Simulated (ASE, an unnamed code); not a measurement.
# Settings and their price: ZnP2(001) slab (96 atoms)

The cell holds 96 atoms: 32 Zn and 64 P. Cell: a = 5.080 Å, b = 10.160 Å, c = 45.310 Å, α = 90.0°, β = 90.0°, γ = 90.0°. It derives from ZnP2 (P4_12_12, COD entry). P4_12_12 (COD entry) ZnP2 (cell 5.08, 5.08, 18.59, 90, 90, 90), (001) slab of 2 repeat layers, 1 x 2 surface cells, 10 Å of vacuum; atoms within 3.5 Å of the bottom held; not relaxed, displaced by a Gaussian of 0.02 Å. Vacuum lies along c.

Geometry: as built.

Reference run: Kohn-Sham DFT, PBE, PAW (set soft_2), plane waves (unnamed code), cutoff 420 eV, k-mesh 3×1×1, fermi-dirac smearing of 0.025 eV.

| Property | Result |
| --- | --- |
| r.m.s. force component | 0.3896 eV/Å |
| gap (highest filled to lowest empty level) | 0.9667 eV |
| SCF cycles | 10 |
| time | 2.5 min on 4 threads of Intel Xeon Platinum 8259CL at 2.50GHz (Skylake/Cascade Lake), shared host |

Q: Estimate how much each variant changes the results, and its time and memory.
- cutoff 250 eV
- functional LDA
- dispersion D3(BJ)
- cutoff 200 eV

Each row is set against the plane-wave reference (Kohn-Sham DFT, PBE, PAW (set soft_2), plane waves; r.m.s. force component 0.390 eV/Å). Energies are set beside the reference only for runs with its functional, potentials and electron count. Times are for 4 threads of Intel Xeon Platinum 8259CL at 2.50GHz (Skylake/Cascade Lake), shared host. The reference's time includes ELF and grids, which some other runs skip.

```csv
run,"Δ force, r.m.s. (meV/Å)",share of r.m.s. force (%),Δ energy (meV/atom),Δ gap (eV),cycles,time,host memory (GiB)
reference,-,-,-,-,10,2.5 min,5.4
cutoff 250 eV,55.7,14.3,483,0.0121,11,69 s,3.9
functional LDA,82.7,21.2,-,-0.0782,10,2.1 min,5.5
dispersion D3(BJ),23.2,5.95,-,0,10,2 min,5.4
cutoff 200 eV,74.7,19.2,2544,0.0475,11,45 s,3.0
```

Among the changes of functional, dispersion, potentials or spin set against this reference, functional LDA moves the forces most, by 83 meV/Å r.m.s. (21 %). Among numerical settings the force difference runs from 56 meV/Å (cutoff 250 eV) to 75 meV/Å (cutoff 200 eV). The cell is under 6 Å thick along one periodic direction, so every atom has periodic images of itself close by, which move with it and show among its neighbours and in g(r).

[Logs are printed without paths, hosts, clocks, repeated set-up lines and the standing remarks that a program may print on its own settings, such as how far it seeks lower states.]

[Hosts, paths, dates, database ids (printed as entryN), source tags and the programs' standing remarks are cut or masked in the printed files.]
